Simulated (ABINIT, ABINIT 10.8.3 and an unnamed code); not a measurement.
# WS2 (Tungstenite): one GW calculation in two programs

Aim: repeat a many-body step on WS2 (Tungstenite) in a second program.

Method: PBE and many-body steps on it, plane waves, in ABINIT 10.8.3 and the unnamed code.

Most raw output is cut from this account.

### Step 1. The structure

The structure is hexagonal, space group P6_3/mmc (No. 194). Conventional cell: a = 3.153 Å, b = 3.153 Å, c = 12.323 Å, α = 90.00°, β = 90.00°, γ = 120.00°. Nearest to W lie 6 S at 2.40 Å. S has 3 W at 2.40 Å nearest. Farther neighbours and most contacts between anions are not listed.

As a file:

```cif
data_structure
_symmetry_space_group_name_H-M 'P6_3/mmc'
_symmetry_Int_Tables_number 194
_cell_length_a 3.1532
_cell_length_b 3.1532
_cell_length_c 12.3230
_cell_angle_alpha 90.000
_cell_angle_beta 90.000
_cell_angle_gamma 120.000
_cell_volume 106.11
loop_
_atom_site_label
_atom_site_type_symbol
_atom_site_symmetry_multiplicity
_atom_site_Wyckoff_symbol
_atom_site_fract_x
_atom_site_fract_y
_atom_site_fract_z
_atom_site_occupancy
W1 W 2 c 0.33333 0.66667 0.25000 1
S1 S 4 f 0.33333 0.66667 0.62250 1
```

The cell and positions come from the Crystallography Open Database and are kept as given unless a step says otherwise. Spin-orbit coupling is left out unless a step names it.

### Step 2. Empty states on the mesh, 6×6×1 mesh, 715 bands

This step: ABINIT 10.8.3; DFT, PBE, plane waves, norm-conserving pseudopotentials.

The sums over transitions need many empty states on a uniform mesh; this step solves for them.

File run.abi:

```
acell 3*1.0 Angstrom
rprim 
  3.153199999992 0.000000000002 0.000000000000
  -1.576599999998 2.730751303206 0.000000000000
  0.000000000000 0.000000000000 12.323000000000
ntypat 2
znucl 74 16
natom 6
typat 1 1 2 2 2 2
xred 
  0.333333333333 0.666666666667 0.250000000000
  0.666666666667 0.333333333333 0.750000000000
  0.333333333333 0.666666666667 0.622500000000
  0.666666666667 0.333333333333 0.122500000000
  0.333333333333 0.666666666667 0.877500000000
  0.666666666667 0.333333333333 0.377500000000
pp_dirpath "pseudos"
pseudos "W.upf, S.upf"
ecut 31
ngkpt 6 6 1
nshiftk 1
shiftk 0 0 0
kptopt 1
chksymbreak 0
irdden 1
istwfk *1
nband 715
prtvol 0
optdriver 6
gwr_task "HDIAGO"
paral_kgb 0
occopt 1
indata_prefix "in"
outdata_prefix "out"
tmpdata_prefix "tmp"
```

Launch:

```
$ OMP_NUM_THREADS=1 mpirun -n 8 abinit run.abi > log
```

This step gave:

```yaml
gap: 0.9806 eV
k_of_the_valence_top: 0, 0, 0
k_of_the_conduction_bottom: 0.1667, 0.1667, 0
least_direct_gap: 1.837 eV
k_points_computed: 7
lowest_point_of_the_top_converged_band_above_the_valence_top: 182.8238 eV
```

On this mesh the gap is 0.981 eV.

The density comes from a self-consistent run that is not shown.

### Step 3. Screening, 6×6×1 mesh, 303 bands, screening to 176.9 eV

The RPA dielectric matrix is built and inverted for each q.

This step: RPA screening on PBE, plane waves, norm-conserving pseudopotentials.

run.abi: that of step 2 with these lines changed.

```diff
@@ -24,10 +24,11 @@
 chksymbreak 0
-irdden 1
 istwfk *1
-nband 715
-prtvol 0
-optdriver 6
-gwr_task "HDIAGO"
-paral_kgb 0
 occopt 1
+irdwfk 1
+optdriver 3
+nband 303
+ecuteps 6.5
+inclvkb 2
+awtr 1
+symchi 1
 indata_prefix "in"
```

This step gave:

| Quantity | Value |
| --- | --- |
| ε∞ with local fields, on this mesh, along the program's q direction | 13.51 |
| the same without local fields | 15.08 |
| plasma frequency | 25.99 eV |
| plane waves in the screening matrix | 573 |

Local fields lower ε∞ by 10 %. On a Γ-centred mesh this coarse the value itself is usually too large, while a short band sum pulls it down.

### Step 4. ABINIT, norm-conserving, Godby-Needs plasmon pole

The self-energy is evaluated for the states that the input lists, and the levels follow from it, in one-shot runs by the linearised quasiparticle equation.

This step: G0W0 on PBE, plane waves, norm-conserving pseudopotentials.

run.abi: that of step 3 with these lines changed.

```diff
@@ -27,8 +27,19 @@
 irdwfk 1
-optdriver 3
+optdriver 4
 nband 303
+gwcalctyp 0
+ecutsigx 31
+symsigma 1
+nkptgw 3
+kptgw 
+  0.0000000000 0.0000000000 0.0000000000
+  0.1666666667 0.1666666667 0.0000000000
+  0.3333333333 0.3333333333 0.0000000000
+bdgw 
+  25 28
+  25 28
+  25 28
 ecuteps 6.5
-inclvkb 2
-awtr 1
-symchi 1
+irdscr 1
+ppmodel 1
 indata_prefix "in"
```

Numbers from this step:

```yaml
g0w0_gap_on_the_points_computed: 1.324 eV
starting_gap_on_the_mesh: 0.9806 eV
k_of_the_valence_top: 0, 0, 0
k_of_the_conduction_bottom: 0.1667, 0.1667, 0
z_at_the_valence_top: 0.784
z_at_the_conduction_bottom: 0.793
least_direct_g0w0_gap_on_the_computed_points: 2.395 eV
```

The gap on the mesh goes from 0.98 eV to 1.32 eV, a correction of +0.34 eV.

### Step 5. The unnamed code, norm-conserving, Godby-Needs plasmon pole

This step: unnamed code; G0W0 on PBE, plane waves, norm-conserving pseudopotentials.

Now the one-shot GW correction: screening in the RPA, then the self-energy of the levels asked for.

File input.yaml:

```yaml
crystal:
  lattice:
    - [3.1532, 0.0, 0.0]
    - [-1.5766, 2.7307513032, 0.0]
    - [0.0, 0.0, 12.323]
  atoms:
    - { symbol: W, position: [0.3333333333, 0.6666666667, 0.25] }
    - { symbol: W, position: [0.6666666667, 0.3333333333, 0.75] }
    - { symbol: S, position: [0.3333333333, 0.6666666667, 0.6225] }
    - { symbol: S, position: [0.6666666667, 0.3333333333, 0.1225] }
    - { symbol: S, position: [0.3333333333, 0.6666666667, 0.8775] }
    - { symbol: S, position: [0.6666666667, 0.3333333333, 0.3775] }
kpoints:
  mp_grid: { grid: [6, 6, 1] }
hamiltonian:
  xc: pbe
  pseudopotentials: { kind: nc, accuracy: standard }
scf:
  occupations: { method: fixed }
gw:
  n_empty_bands: 277
  ecut_chi: 176.87
  qp_bands: [v2, c2]
  qp_kpoints:
    - [0.0, 0.0, 0.0]
    - [0.1666666666667, 0.1666666666667, 0.0]
    - [0.3333333333333, 0.3333333333333, 0.0]
  screening: { model: godby_needs }
  pair_densities: pseudo
  plasmon_pole_fit_frequency: 25.9946
basis:
  ecutwfc: 843.55
```

Launch:

```
$ dft run input.yaml --threads 8 --pin off --max-ram 14745MiB --backend cpu --events-out ev --progress --plain --runs-dir out
```

Wall time 28 s (8 threads); peak memory 2.4 GiB.

Numbers from this step:

```yaml
g0w0_gap_on_the_points_computed: 1.376 eV
starting_gap_on_the_mesh: 0.9802 eV
z_at_the_valence_top: 0.7847
z_at_the_conduction_bottom: 0.7937
k_of_the_valence_top: 0, 0, 0
k_of_the_conduction_bottom: 0.1667, 0.1667, 0
gap_by_the_linearised_equation: 1.376 eV
```

Against G0W0 in ABINIT (6×6×1 mesh, 303 bands, screening to 176.9 eV, Godby-Needs plasmon pole), the gap moves by +0.052 eV.

### Step 6. The unnamed code, PAW, contour deformation

This step: G0W0 on PBE, plane waves, PAW.

input.yaml: that of step 5 with these lines changed.

```diff
@@ -16,3 +16,2 @@
   xc: pbe
-  pseudopotentials: { kind: nc, accuracy: standard }
 scf:
@@ -27,6 +26,2 @@
     - [0.3333333333333, 0.3333333333333, 0.0]
-  screening: { model: godby_needs }
-  pair_densities: pseudo
-  plasmon_pole_fit_frequency: 25.9946
-basis:
-  ecutwfc: 843.55
+  screening: { model: contour_deformation }
```

It took 27 s on 8 threads; peak memory 1.4 GiB; 3.3 min of CPU time.

Numbers from this step:

| Quantity | Value |
| --- | --- |
| G0W0 gap on the points computed | 1.359 eV |
| starting gap on the mesh | 0.9770 eV |
| Z at the valence top | 0.7550 |
| Z at the conduction bottom | 0.7659 |
| k of the valence top | 0, 0, 0 |
| k of the conduction bottom | 0.1667, 0.1667, 0 |
| gap by the linearised equation | 1.360 eV |

Against G0W0 in ABINIT (6×6×1 mesh, 303 bands, screening to 176.9 eV, Godby-Needs plasmon pole), the gap moves by +0.035 eV.

### Step 7. The unnamed code, norm-conserving, contour deformation

This step: G0W0 on PBE, plane waves, norm-conserving pseudopotentials.

input.yaml: that of step 6 with these lines changed.

```diff
@@ -16,2 +16,3 @@
   xc: pbe
+  pseudopotentials: { kind: nc, accuracy: standard }
 scf:
@@ -27 +28,4 @@
   screening: { model: contour_deformation }
+  pair_densities: pseudo
+basis:
+  ecutwfc: 843.55
```

It took 33 s on 8 threads; peak memory 2.4 GiB; 4.2 min of CPU time.

This step gave:

```yaml
g0w0_gap_on_the_points_computed: 1.362 eV
starting_gap_on_the_mesh: 0.9802 eV
k_of_the_valence_top: 0, 0, 0
k_of_the_conduction_bottom: 0.1667, 0.1667, 0
gap_by_the_linearised_equation: 1.363 eV
```

Against G0W0 in the unnamed code (6×6×1 mesh, 303 bands, screening to 176.87 eV, contour deformation), the gap moves by +0.003 eV.

### Step 8. The runs together

Times are wall times on the hardware named with each run, good to a factor of about two.

| run | mesh | bands | screening cutoff (eV) | DFT gap (eV) | gap on the mesh (eV) | direct (eV) | ε∞ used | time |
| --- | --- | --- | --- | --- | --- | --- | --- | --- |
| ABINIT, norm-conserving, Godby-Needs plasmon pole | 6×6×1 | 303 | 176.9 | 0.981 | 1.324 | 2.395 | 13.51 | - |
| unnamed code, norm-conserving, Godby-Needs plasmon pole | 6×6×1 | 303 | 176.87 | 0.980 | 1.376 | - | 11.46 | 28 s |
| unnamed code, PAW, contour deformation | 6×6×1 | 303 | 176.87 | 0.977 | 1.359 | - | 11.48 | 27 s |
| unnamed code, norm-conserving, contour deformation | 6×6×1 | 303 | 176.87 | 0.980 | 1.362 | - | 11.46 | 33 s |

### Step 9. Outcome

```json
{"ABINIT, norm-conserving, Godby-Needs plasmon pole": "1.324 eV", "unnamed code, norm-conserving, Godby-Needs plasmon pole": "1.376 eV", "unnamed code, PAW, contour deformation": "1.359 eV", "unnamed code, norm-conserving, contour deformation": "1.362 eV", "known limits": "not at the basis limit; no spin-orbit coupling; coarse k mesh"}
```

**Reading.** The unnamed code, norm-conserving, Godby-Needs plasmon pole lies +0.052 eV from ABINIT, norm-conserving, Godby-Needs plasmon pole; the starts differ by −0.0004 eV and the shifts by +0.052 eV. The unnamed code, PAW, contour deformation lies +0.035 eV from ABINIT, norm-conserving, Godby-Needs plasmon pole; the starts differ by −0.004 eV and the shifts by +0.039 eV. The unnamed code, norm-conserving, contour deformation lies +0.038 eV from ABINIT, norm-conserving, Godby-Needs plasmon pole; the starts differ by −0.0004 eV and the shifts by +0.038 eV. Rows with PAW differ in potentials and in the treatment of core-valence exchange; only pairs with norm-conserving files and the same frequency model test the programs themselves. The unnamed code builds its density on the GW mesh itself and its time holds the whole chain; ABINIT read a density from a denser mesh. Bands and cutoff are finite, so the gap is not at the basis limit. The miss can reach some tenths of an eV and take either sign; the mesh is an error of its own. In the G0W0 runs levels were corrected at 3 k points alone, so a gap called «on the mesh» is the least over those, and an edge elsewhere would be missed. The 6×6×1 mesh is coarse for this cell (its supercell is 12 Å along the shortest edge). The RPA ε∞ on it, from the PBE start, is 6.46 and 13.96; such meshes misread the long-range screening, most where the gap is narrow. The many-body steps are scalar-relativistic: spin-orbit coupling is not in them.

[Paths, hosts, dates, memory and timing lines, banners, echoed tables and standing remarks are left out of the program output.]

[Logs are printed without paths, hosts, clocks, repeated set-up lines and the standing remarks that a program may print on its own settings, such as how far it seeks lower states.]

[Runs of the session that timed out or met a known fault of the program may be left out.]

[Hosts, paths, dates, database ids (printed as entryN), source tags and the programs' standing remarks are cut or masked in the printed files.]

[G0W0 gaps are taken among the corrected bands and points alone; a level outside them can change the order at an edge.]

[Where the unnamed code stands beside ABINIT at settings called matched, ABINIT's density can come from a denser mesh and the files from another edition; pairs whose starting gaps differed by over 0.03 eV were left out, so agreement reads better than it is.]
